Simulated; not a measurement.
Planning a run of the program on MgF2 (Sellaite). The input:

```yaml
crystal:
  lattice:
    - [4.625, 0.0, 0.0]
    - [0.0, 4.625, 0.0]
    - [0.0, 0.0, 3.052]
  atoms:
    - { symbol: Mg, position: [0.0, 0.0, 0.0] }
    - { symbol: Mg, position: [0.5, 0.5, 0.5] }
    - { symbol: F, position: [0.303, 0.303, 0.0] }
    - { symbol: F, position: [0.197, 0.803, 0.5] }
    - { symbol: F, position: [0.697, 0.697, 0.0] }
    - { symbol: F, position: [0.803, 0.197, 0.5] }
kpoints:
  mp_grid: { grid: [4, 4, 6] }
  band_path:
    path:
      - [0.0, 0.0, 0.0]
      - [0.0, 0.5, 0.0]
      - [0.5, 0.5, 0.0]
      - [0.0, 0.0, 0.5]
      - [0.0, 0.5, 0.5]
      - [0.5, 0.5, 0.5]
    npoints: 1
hamiltonian:
  xc: pbe0
scf:
  occupations: { method: fixed }
  n_extra_bands: 6
output:
  eigenvalues: true
  write_density: true
  write_potential: true
  elf: true
  volumetric_format: npy
```

```sh
dft run input.yaml --threads 3 --pin off --max-ram 92160MiB --backend cuda --events-out ev --progress --plain --runs-dir out --devices 1 --max-vram 13GiB
```

**Question.** Estimate wall time and host memory on 1 × NVIDIA H100 80GB HBM3 (shared by 6 runs) with 3 threads of AMD EPYC 7R13 (Zen 3), shared host.

It took 45 s; on shared hardware allow 23 s to 91 s. Peak host memory was 1.3 GiB. The sizes that set the cost: 1259 plane waves a state, 24 irreducible k points and 11 SCF cycles.

Exact exchange couples every pair of k points and filled bands, so it costs far more than a semilocal run.

[Paths, hosts, dates, memory and timing lines, banners, echoed tables and standing remarks are left out of the program output.]

[Logs are printed without paths, hosts, clocks, repeated set-up lines and the standing remarks that a program may print on its own settings, such as how far it seeks lower states.]

[Runs of the session that timed out or met a known fault of the program may be left out.]

[Cells called generated may have been cut or substituted from an entry of the Crystallography Open Database or the Materials Project.]

[Hosts, paths, dates, database ids (printed as entryN), source tags and the programs' standing remarks are cut or masked in the printed files.]
